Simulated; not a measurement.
## Charge state +1 of H_i (bond centre, by F) in ScF3 (Pm-3m)

Wanted: the geometry of H_i (bond centre, by F) at charge +1 in ScF3 (Pm-3m), and the states that it brings. We take a cell of 48 host atoms with 1 H put in.

Program: an electronic-structure code. Level of theory: plane-wave PAW DFT, LDA; relaxation and single points of a defect supercell at fixed charge in a uniform background. Results are calculated unless marked as measured.

## Step 1: The starting structure

The cell holds 49 atoms: 12 Sc, 36 F and 1 H. Cell: a = 8.884 Å, b = 8.884 Å, c = 11.238 Å, α = 71.6°, β = 71.6°, γ = 66.4°. It derives from ScF3 (space group Pm-3m). Nearest the centre at fractional (0.500, 0.250, 0.500): H49 at 0.00 Å, F14 at 0.99 Å, Sc28 at 0.99 Å, F43 at 2.22 Å, F34 at 2.22 Å, F46 at 2.22 Å, F36 at 2.22 Å, Sc5 at 2.98 Å. The cell carries charge +1.

Structure file:

```xyz
49
Lattice="-2.8094 4.8660 6.8816 5.6188 0.0000 6.8816 5.6188 9.7321 0.0000" Properties=species:S:1:pos:R:3 pbc="T T T"
Sc    0.0000    0.0000    0.0000
Sc    2.8094    1.6220    2.2939
Sc    5.6188    3.2440    4.5877
Sc    0.0000    3.2440    4.5877
Sc    2.8094    4.8660    6.8816
Sc    5.6188    6.4880    9.1755
F     1.4047    0.8110    1.1469
F     4.2141    2.4330    3.4408
F     7.0235    4.0550    5.7347
F     1.4047    4.0550    5.7347
F     4.2141    5.6771    8.0286
F     4.2141    2.4330   10.3224
F     0.0000    4.8660    3.4408
F     2.8094    6.4880    5.7347
F     2.8094    3.2440    8.0286
F     0.0000    8.1101    8.0286
F     0.0000    4.8660   10.3224
F     2.8094    6.4880   12.6163
F     1.4047    2.4330    3.4408
F     4.2141    4.0550    5.7347
F     7.0235    5.6770    8.0286
F    -1.4047    4.0550    5.7347
F     1.4047    5.6770    8.0286
F     4.2141    7.2990   10.3224
Sc    2.8094    4.8660    0.0000
Sc    5.6188    6.4880    2.2939
Sc    8.4282    8.1101    4.5877
Sc    2.8094    8.1101    4.5877
Sc    5.6188    9.7321    6.8816
Sc    8.4282   11.3541    9.1755
F     4.2141    5.6771    1.1469
F     7.0235    7.2991    3.4408
F     9.8329    8.9211    5.7347
F     4.2141    8.9211    5.7347
F     7.0235   10.5431    8.0286
F     7.0235    7.2991   10.3224
F     2.8094    9.7321    3.4408
F     5.6188   11.3541    5.7347
F     5.6188    8.1101    8.0286
F     2.8094   12.9761    8.0286
F     2.8094    9.7321   10.3224
F     5.6188   11.3541   12.6163
F     4.2141    7.2990    3.4408
F     7.0235    8.9210    5.7347
F     9.8329   10.5431    8.0286
F     1.4047    8.9210    5.7347
F     4.2141   10.5431    8.0286
F     7.0235   12.1651   10.3224
H     2.8148    7.2990    5.1612
```

The host's dielectric constants go in as inputs: 2.25 for the electrons alone, 8.33 with the ions, from a response run on this crystal (DFPT, PBEsol) at that run's own cell.

The cell's shortest repeat is 8.9 Å.

## Step 2: Geometry, LDA

Each atom starts 0.05 Å or so off its site in a random direction. Forces are taken at the zone centre alone. The cell holds 1 electron fewer than the neutral one, with a uniform background that keeps it neutral on the whole.

qp1.relax_smeared/input.yaml

```yaml
crystal:
  lattice:
    - [-2.80940476, 4.86603183, 6.88161697]
    - [5.61880952, 5.0e-08, 6.881617]
    - [2.80940476, 4.86603178, -3.0e-08]
  atoms:
    - { symbol: Sc, position: [0.0, 0.0, 0.0] }
    - { symbol: Sc, position: [0.0, 0.33333333, 0.33333333] }
    - { symbol: Sc, position: [0.0, 0.66666667, 0.66666667] }
    - { symbol: Sc, position: [0.5, 0.16666667, 0.16666667] }
    - { symbol: Sc, position: [0.5, 0.5, 0.5] }
    - { symbol: Sc, position: [0.5, 0.83333333, 0.83333333] }
    - { symbol: F, position: [1.75e-06, 0.16666491, 0.16666842] }
    - { symbol: F, position: [1.75e-06, 0.49999825, 0.50000175] }
    - { symbol: F, position: [1.75e-06, 0.83333158, 0.83333509] }
    - { symbol: F, position: [0.50000175, 0.33333158, 0.33333509] }
    - { symbol: F, position: [0.50000175, 0.66666491, 0.66666842] }
    - { symbol: F, position: [0.50000175, 0.99999825, 1.75e-06] }
    - { symbol: F, position: [0.49999825, 1.75e-06, 0.50000175] }
    - { symbol: F, position: [0.49999825, 0.33333509, 0.83333509] }
    - { symbol: F, position: [0.49999825, 0.66666842, 0.16666842] }
    - { symbol: F, position: [0.99999825, 0.16666842, 0.66666842] }
    - { symbol: F, position: [0.99999825, 0.50000175, 1.75e-06] }
    - { symbol: F, position: [0.99999825, 0.83333509, 0.33333509] }
    - { symbol: F, position: [0.25, 0.25, 0.24999649] }
    - { symbol: F, position: [0.25, 0.58333333, 0.58332983] }
    - { symbol: F, position: [0.25, 0.91666667, 0.91666316] }
    - { symbol: F, position: [0.75, 0.08333333, 0.08332983] }
    - { symbol: F, position: [0.75, 0.41666667, 0.41666316] }
    - { symbol: F, position: [0.75, 0.75, 0.74999649] }
  supercell: [1, 1, 2]
  defects:
    - { interstitial: { symbol: H, position: [0.499517, 0.250483, 0.500241] } }
total_charge: 1
basis:
  ecutwfc: 420
  xc_grid: 2
hamiltonian:
  xc: lda
kpoints:
  mp_grid: { grid: [1, 1, 1] }
scf:
  occupations: { method: fermi_dirac, width: 0.01 }
  max_iter: 60
output:
  forces: true
  charged_corrections: { epsilon: 2.25, static_epsilon: 8.33 }
relax:
  f_tol: 0.01
  max_steps: 80
  random_displacement: { amplitude: 0.05, seed: 7 }
checkpoint:
  write: "../qp1.relax_smeared.run"
  compress: false
  write_wavefunctions: true
  write_every: 100000
```

Run with:

```bash
$ dft run input.yaml --threads 4 --pin off --max-ram 7536MiB --backend cpu --events-out ev --progress --plain --runs-dir out
```

Numbers of over 12 decimals in the logs are rounded to 6 here.

Output:

```text
[... repeated set-up lines and file paths are left out, and long positions are rounded to six places ...]
Engine: dft, x86_64-unknown-linux-gnu
Pseudopotentials: kind: paw
Pseudopotential: Sc, paw, valence charge 11, recommended cutoff 420 eV (normal), Sc.paw
Pseudopotential: F, paw, valence charge 7, recommended cutoff 420 eV (normal), F.paw
Pseudopotential: H, paw, valence charge 1, recommended cutoff 420 eV (normal), H.paw
Functional definition: SPW92
  exchange = slater_x
  correlation = pw_c
Crystal: 49 atoms, lattice volume = 752.610 Å³
Basis set: ecut = 420 eV, 14745 PW (Γ), exchange–correlation on 120×120×160 points (8 copies of the dense FFT grid, shifted against one another)
Bands: 241, of which v1, the nominal top of the filled ones, is band 192 counted from 1 (191 counted from 0)
Symmetry: 1 space group operations
k-points: 1
Non-local potential: Sc, projectors of the file, l = 0: 3, l = 1: 2, l = 2: 3, l = 3: 1
Non-local potential: F, projectors of the file, l = 0: 2, l = 1: 2, l = 2: 1
Non-local potential: H, projectors of the file, l = 0: 2, l = 1: 1
PAW form: soft (Blöchl's): semilocal exchange-correlation on the pseudo side does not see the compensation charge
PAW frozen core: Sc, regenerated for the run's functional, and the local potential with it (the file was generated under x = pbe(κ = 0.804, μ = 0.219515), c = pbe(β = 0.066725))
PAW frozen core: F, regenerated for the run's functional, and the local potential with it (the file was generated under x = pbe(κ = 0.804, μ = 0.219515), c = pbe(β = 0.066725))
PAW one-centre angular grid: Sc, 590 points (default); XC on 64 Gauss nodes
PAW one-centre angular grid: F, 110 points (default); XC on 64 Gauss nodes
PAW one-centre angular grid: H, 110 points (default); XC on 64 Gauss nodes
Initial density: superposition of atomic densities (neutral atoms scaled as one to the charged cell's electrons: chi_scale 0, normalization atom), corrected by the library's trained network
Initial wavefunctions: pseudopotential atomic-orbital guess
Functional: x = slater, c = lda
SCF iter   1: F=—  HF=-53738.763883 eV  |F-HF|=—  |Δ(HF+E_count)|=         —  Δρ=1.98e-2  dr2=3.60e0  ethr=1.77e-3  ⟨swp⟩=5.0  Hψ=868  notcnv=0  defer=11
preconditioner: auto → Resta (q_TF=auto, 2.439 Å⁻¹)  ε∞=3.3  [insulator: Δε(μ)=5.224 eV  Ē_g=17.011 eV  σ=0.010 eV  W_gap=1.00  n_scr=198 (ndim 8)  ℏωp=25.7 eV  f_vac=0.287  D(μ)=0.00/eV (n_scr^D=0)  ε∞_Penn≈3.3]
SCF iter   2: F=—  HF=-53737.724993 eV  |F-HF|=—  |Δ(HF+E_count)|=    1.04e0  Δρ=7.99e-3  dr2=5.54e-1  ethr=9.37e-4  ⟨swp⟩=3.0  Hψ=478  notcnv=0  defer=45
SCF iter   3: F=—  HF=-53737.553489 eV  |F-HF|=—  |Δ(HF+E_count)|=   1.72e-1  Δρ=3.97e-3  dr2=1.37e-1  ethr=1.44e-4  ⟨swp⟩=3.0  Hψ=478  notcnv=0  defer=45
SCF iter   4: F=—  HF=-53737.511744 eV  |F-HF|=—  |Δ(HF+E_count)|=   4.17e-2  Δρ=1.61e-3  dr2=2.46e-2  ethr=3.57e-5  ⟨swp⟩=3.0  Hψ=395  notcnv=0  defer=45
SCF iter   5: F=—  HF=-53737.503609 eV  |F-HF|=—  |Δ(HF+E_count)|=   8.13e-3  Δρ=7.99e-4  dr2=5.83e-3  ethr=6.41e-6  ⟨swp⟩=3.0  Hψ=463  notcnv=0  defer=45
SCF iter   6: F=—  HF=-53737.502166 eV  |F-HF|=—  |Δ(HF+E_count)|=   1.44e-3  Δρ=4.22e-4  dr2=1.30e-3  ethr=1.52e-6  ⟨swp⟩=2.0  Hψ=380  notcnv=0  defer=45
SCF iter   7: F=—  HF=-53737.503148 eV  |F-HF|=—  |Δ(HF+E_count)|=   9.81e-4  Δρ=9.57e-5  dr2=1.07e-4  ethr=3.39e-7  ⟨swp⟩=2.0  Hψ=379  notcnv=0  defer=45
SCF iter   8: F=—  HF=-53737.503166 eV  |F-HF|=—  |Δ(HF+E_count)|=   1.85e-5  Δρ=7.31e-5  dr2=2.89e-5  ethr=2.78e-8  ⟨swp⟩=3.0  Hψ=376  notcnv=0  defer=45
SCF iter   9: F=-53737.503166 eV  HF=-53737.503164 eV  |F-HF|=1.71e-6  |Δ(HF+E_count)|=   1.77e-6  Δρ=1.63e-5  dr2=1.95e-6  ethr=6.51e-10  ⟨swp⟩=3.0  Hψ=813  notcnv=0
SCF 1 converged in 9 iterations: F = -53737.503166 eV  dr2 = 1.95e-6
  greatest PAW one-centre occupation: 1.003 electrons in one spin orbital (limit 2), on the Sc atom at site 27 (counted from 0), in its partial waves of l = 1
relax step   1: F+E_penalty+E_count = -53737.50316614 eV  Δ(F+E_penalty+E_count) = +0.000e0 eV  max|allowed force component| = 3.354e1 eV/Å  Δτ_max = 0.0000 Å  (9 SCF iters, dr2 threshold 2.50e-6 eV, accepted)
[... the SCF cycles and remarks between the steps are left out from here to the last step ...]
relax step   2: F+E_penalty+E_count = -53744.61557321 eV  Δ(F+E_penalty+E_count) = -7.112e0 eV  max|allowed force component| = 1.447e1 eV/Å  Δτ_max = 0.1310 Å  (7 SCF iters, dr2 threshold 1.00e-4 eV, accepted)
relax step   3: F+E_penalty+E_count = -53747.74666136 eV  Δ(F+E_penalty+E_count) = -3.131e0 eV  max|allowed force component| = 5.023e0 eV/Å  Δτ_max = 0.1700 Å  (6 SCF iters, dr2 threshold 1.00e-4 eV, accepted)
relax step   4: F+E_penalty+E_count = -53748.99925628 eV  Δ(F+E_penalty+E_count) = -1.253e0 eV  max|allowed force component| = 1.176e0 eV/Å  Δτ_max = 0.1640 Å  (6 SCF iters, dr2 threshold 1.00e-4 eV, accepted)
relax step   5: F+E_penalty+E_count = -53749.32847595 eV  Δ(F+E_penalty+E_count) = -3.292e-1 eV  max|allowed force component| = 1.560e0 eV/Å  Δτ_max = 0.2000 Å  (5 SCF iters, dr2 threshold 8.65e-5 eV, accepted)
relax step   6: F+E_penalty+E_count = -53749.74692338 eV  Δ(F+E_penalty+E_count) = -4.184e-1 eV  max|allowed force component| = 1.489e0 eV/Å  Δτ_max = 0.1948 Å  (5 SCF iters, dr2 threshold 1.00e-4 eV, accepted)
relax step   7: F+E_penalty+E_count = -53750.27972821 eV  Δ(F+E_penalty+E_count) = -5.328e-1 eV  max|allowed force component| = 1.699e0 eV/Å  Δτ_max = 0.1946 Å  (5 SCF iters, dr2 threshold 1.00e-4 eV, accepted)
relax step   8: F+E_penalty+E_count = -53750.82502452 eV  Δ(F+E_penalty+E_count) = -5.453e-1 eV  max|allowed force component| = 1.448e0 eV/Å  Δτ_max = 0.1946 Å  (5 SCF iters, dr2 threshold 1.00e-4 eV, accepted)
relax step   9: F+E_penalty+E_count = -53751.40962902 eV  Δ(F+E_penalty+E_count) = -5.846e-1 eV  max|allowed force component| = 1.340e0 eV/Å  Δτ_max = 0.1955 Å  (5 SCF iters, dr2 threshold 1.00e-4 eV, accepted)
relax step  10: F+E_penalty+E_count = -53751.75941209 eV  Δ(F+E_penalty+E_count) = -3.498e-1 eV  max|allowed force component| = 7.313e-1 eV/Å  Δτ_max = 0.1950 Å  (5 SCF iters, dr2 threshold 1.00e-4 eV, accepted)
relax step  11: F+E_penalty+E_count = -53751.96015251 eV  Δ(F+E_penalty+E_count) = -2.007e-1 eV  max|allowed force component| = 4.074e-1 eV/Å  Δτ_max = 0.2000 Å  (5 SCF iters, dr2 threshold 1.00e-4 eV, accepted)
relax step  12: F+E_penalty+E_count = -53752.08291433 eV  Δ(F+E_penalty+E_count) = -1.228e-1 eV  max|allowed force component| = 1.882e-1 eV/Å  Δτ_max = 0.2000 Å  (6 SCF iters, dr2 threshold 4.95e-5 eV, accepted)
relax step  13: F+E_penalty+E_count = -53752.09150169 eV  Δ(F+E_penalty+E_count) = -8.587e-3 eV  max|allowed force component| = 3.238e-1 eV/Å  Δτ_max = 0.1641 Å  (7 SCF iters, dr2 threshold 7.56e-6 eV, accepted)
relax step  14: F+E_penalty+E_count = -53752.11564645 eV  Δ(F+E_penalty+E_count) = -2.414e-2 eV  max|allowed force component| = 8.942e-2 eV/Å  Δτ_max = 0.0651 Å  (5 SCF iters, dr2 threshold 2.24e-5 eV, accepted)
relax step  15: F+E_penalty+E_count = -53752.11799438 eV  Δ(F+E_penalty+E_count) = -2.348e-3 eV  max|allowed force component| = 3.476e-2 eV/Å  Δτ_max = 0.0237 Å  (7 SCF iters, dr2 threshold 6.10e-7 eV, accepted)
relax step  16: F+E_penalty+E_count = -53752.11830446 eV  Δ(F+E_penalty+E_count) = -3.101e-4 eV  max|allowed force component| = 2.163e-2 eV/Å  Δτ_max = 0.0121 Å  (6 SCF iters, accepted)
relax step  17: F+E_penalty+E_count = -53752.11803156 eV  Δ(F+E_penalty+E_count) = +2.729e-4 eV  max|allowed force component| = 3.570e-2 eV/Å  Δτ_max = 0.0188 Å  (7 SCF iters, rejected (line search))
SCF iter   1: F=—  HF=-53752.117216 eV  |F-HF|=—  |Δ(HF+E_count)|=         —  Δρ=3.16e-4  dr2=3.34e-4  ethr=8.33e-7  ⟨swp⟩=5.0  Hψ=570  notcnv=0  defer=42
SCF iter   2: F=—  HF=-53752.117124 eV  |F-HF|=—  |Δ(HF+E_count)|=   9.21e-5  Δρ=1.49e-4  dr2=6.50e-5  ethr=8.70e-8  ⟨swp⟩=2.0  Hψ=414  notcnv=0  defer=42
SCF iter   3: F=—  HF=-53752.118398 eV  |F-HF|=—  |Δ(HF+E_count)|=   1.27e-3  Δρ=3.63e-5  dr2=6.04e-6  ethr=1.69e-8  ⟨swp⟩=2.0  Hψ=373  notcnv=0  defer=42
SCF iter   4: F=—  HF=-53752.118397 eV  |F-HF|=—  |Δ(HF+E_count)|=   6.27e-7  Δρ=1.82e-5  dr2=1.72e-6  ethr=1.57e-9  ⟨swp⟩=2.0  Hψ=379  notcnv=0  defer=42
SCF iter   5: F=—  HF=-53752.118397 eV  |F-HF|=—  |Δ(HF+E_count)|=   3.63e-7  Δρ=3.88e-6  dr2=1.13e-7  ethr=4.49e-10  ⟨swp⟩=2.0  Hψ=375  notcnv=0  defer=42
SCF iter   6: F=-53752.118397 eV  HF=-53752.118397 eV  |F-HF|=1.27e-8  |Δ(HF+E_count)|=   6.79e-9  Δρ=2.03e-6  dr2=2.14e-8  ethr=2.60e-11  ⟨swp⟩=4.0  Hψ=712  notcnv=0
SCF 18 converged in 6 iterations: F = -53752.118397 eV  dr2 = 2.14e-8
relax step  18: F+E_penalty+E_count = -53752.11839668 eV  Δ(F+E_penalty+E_count) = -9.222e-5 eV  max|allowed force component| = 3.617e-3 eV/Å  Δτ_max = 0.0045 Å  (6 SCF iters, accepted)
NSCF: frozen V_eff on 1 k-points
the band table was solved once a step of the walk had ended and its energy, with any forces and stress, was formed, with the checks that follow a solve (926 applications of the Hamiltonian). They found nothing against the state; [...]
SCF converged after 6 iterations
Free energy (F): -53752.118397 eV
Harris-Foulkes:  -53752.118397 eV  (|F-HF|=1.27e-8)
Internal energy: -53752.118397 eV  (E = F + TS)
E sigma→0 (E₀):  -53752.118397 eV
Fermi energy:    2.783156 eV
--- Per-component energies (eV) ---
  E_band       = -4681.862632
  E_kinetic    = 10542.268961
  E_local      = -40049.640654  (includes V_loc(G=0)·N_el)
  E_nonlocal   = 3691.976785
  E_hartree    = 15054.295940
  E_xc         = -4056.345583
  E_vxc        = -5191.993317  (∫ρ·V_xc dr)
  E_paw        = -17650.030806  (= ΣΔE_a)
  E_vpaw       = -3783.144772  (= ΣTr[D̂ρ^β])
  E_aug_tail   = 0.072393  (compensation charges beyond the density's cutoff)
  E_ewald      = -21292.451566
  E_core_change = 7.736135  (= ΣΔE_core)
  E_smearing   = -0.000000  (= −TS)
  E_closure    = -0.000000  (closes the sum)
  E_deformation_potential = 10.973350  (in the stress; not in F)
  Σ components = -53752.118397   (vs F -53752.118397, Δ=0.00e0)
--- Forces (eV/Å), atoms counted from 1 ---
  atom   1  Sc    -0.00011265     0.00028853     0.00021129
  atom   2  Sc     0.00021078    -0.00057346     0.00043972
  [... 2 atoms left out ...]
  atom   5  Sc    -0.00020872     0.00004922    -0.00032333
  [... 5 atoms left out ...]
  atom  11  F      0.00010641     0.00027213     0.00058874
  [... 2 atoms left out ...]
  atom  14  F      0.00024467     0.00137820    -0.00083870
  [... 13 atoms left out ...]
  atom  28  Sc    -0.00040014    -0.00030029     0.00134744
  [... 5 atoms left out ...]
  atom  34  F     -0.00038127    -0.00004419     0.00012125
  [... 1 atom left out ...]
  atom  36  F     -0.00033233     0.00033066     0.00054591
  atom  37  F      0.00035725    -0.00042532    -0.00020901
  [... 5 atoms left out ...]
  atom  43  F     -0.00101107     0.00048344     0.00062157
  [... 2 atoms left out ...]
  atom  46  F      0.00078043     0.00114249    -0.00165841
  [... 2 atoms left out ...]
  atom  49  H     -0.00011657    -0.00361747     0.00186238
  max |Σ_I F_I| component: 1.47e-5 eV/Å
--- Charged-cell corrections in eV (Makov–Payne, q = +1.000 e, ε = 8.330) ---
  F (periodic)     = -53752.118397  (uncorrected; the corrections below are reported, never added to it)
  E_corr1          = +0.268071  (monopole, q²α_M/2εL)
  F Makov-Payne    = -53751.850325  (F + E_corr1; no measured alignment; for a localised charge, not one spread in a band: unchecked)
  no potential alignment in this run, which stands beside a crystal: run the host's input off dft write-host-input, and read the two finished runs by dft place-levels (neither reads a slab, a wire or a sheet, whose cell leaves a vacuum)
--- Band table (eV) ---
  k-point 0: bands = ["-46.0801", "-45.6746", "-45.6656", "-45.5243", [... 233 left out ...] "8.8156", "8.9552", "9.0488", "9.0708"]
--- Relaxed structure (18 steps of the walk, 17 accepted, 0 SCFs on fresh bases) ---
  F+E_penalty+E_count = -53752.11839668 eV   max|allowed force component| = 3.617e-3 eV/Å
  atoms:
    - { symbol: Sc, position: [-0.004575, 0.001453, 0.000529] }
    - { symbol: Sc, position: [0.000286, 0.336463, 0.163037] }
    [... 2 atoms left out ...]
    - { symbol: Sc, position: [0.500299, 0.500788, 0.249500] }
    [... 5 atoms left out ...]
    - { symbol: F, position: [0.501143, 0.659127, 0.340712] }
    [... 2 atoms left out ...]
    - { symbol: F, position: [0.549085, 0.310361, 0.415145] }
    [... 13 atoms left out ...]
    - { symbol: Sc, position: [0.468794, 0.164434, 0.600610] }
    [... 5 atoms left out ...]
    - { symbol: F, position: [0.485025, 0.335643, 0.666298] }
    [... 1 atom left out ...]
    - { symbol: F, position: [0.498608, 1.004479, 0.501178] }
    - { symbol: F, position: [0.512699, -0.007849, 0.750477] }
    [... 5 atoms left out ...]
    - { symbol: F, position: [0.231925, 0.257537, 0.619754] }
    [... 2 atoms left out ...]
    - { symbol: F, position: [0.743347, 0.111947, 0.516400] }
    [... 2 atoms left out ...]
    - { symbol: H, position: [0.685751, 0.213574, 0.443438] }
```

The job ended after 36 s (4 threads of Intel Xeon 6975P-C (Granite Rapids), shared host; peak memory 0.96 GiB).

Relaxation path:

```
step  energy less that of the first step (eV)  largest force component (eV/Å)
   1                                   0.0000                         33.5353
   2                                  -7.1124                         14.4685
   3                                 -10.2435                          5.0234
   4                                 -11.4961                          1.1764
   5                                 -11.8253                          1.5604
   6                                 -12.2438                          1.4885
   7                                 -12.7766                          1.6993
   8                                 -13.3219                          1.4476
   9                                 -13.9065                          1.3396
  10                                 -14.2562                          0.7313
  11                                 -14.4570                          0.4074
  12                                 -14.5797                          0.1882
  13                                 -14.5883                          0.3238
  14                                 -14.6125                          0.0894
  15                                 -14.6148                          0.0348
  16                                 -14.6151                          0.0216
  17                                 -14.6149                          0.0357
  18                                 -14.6152                          0.0036
```

Relaxation step 17 was tried and not accepted.

The atoms that moved most (Å, from the sites as typed, ahead of the random displacement, the mean shift of all atoms taken out):

```
atom      dx      dy      dz  length
 H49  -1.054   0.360   1.030   1.517
 F14  -0.280   0.231   0.183   0.406
 F46   0.033  -0.272   0.154   0.314
 F20  -0.010   0.273  -0.132   0.304
Sc28   0.168   0.023  -0.227   0.284
 F42   0.179  -0.157  -0.121   0.268
 F44   0.031  -0.203   0.008   0.205
 F15   0.147  -0.030  -0.128   0.197
```

The largest force component ends at 0.0036 eV/Å, within the tolerance of 0.01 eV/Å. The energy fell by 14.62 eV, counted from the randomly displaced start.

Neighbours of H49 at the end:

```
atom  distance (Å)
 F46         1.085
 F14         1.245
Sc28         2.249
 F16         2.512
 F36         2.768
 F23         2.791
 F34         2.824
Sc25         2.899
```

Among the atoms that came to bonding distance: F46–H49 1.08 Å (from 2.22).

(Continued in part 2 of 2.)

[Logs are printed without paths, hosts, clocks, repeated set-up lines and the standing remarks that a program may print on its own settings, such as how far it seeks lower states.]

[Hosts, paths, dates, database ids (printed as entryN), source tags and the programs' standing remarks are cut or masked in the printed files.]

[A defect's name tells the site on which it was built; relaxed atoms can leave that site.]

[For some hosts the program warned that the k-mesh of the response run may be too coarse for force constants and the static dielectric constant; such warnings are not shown here.]
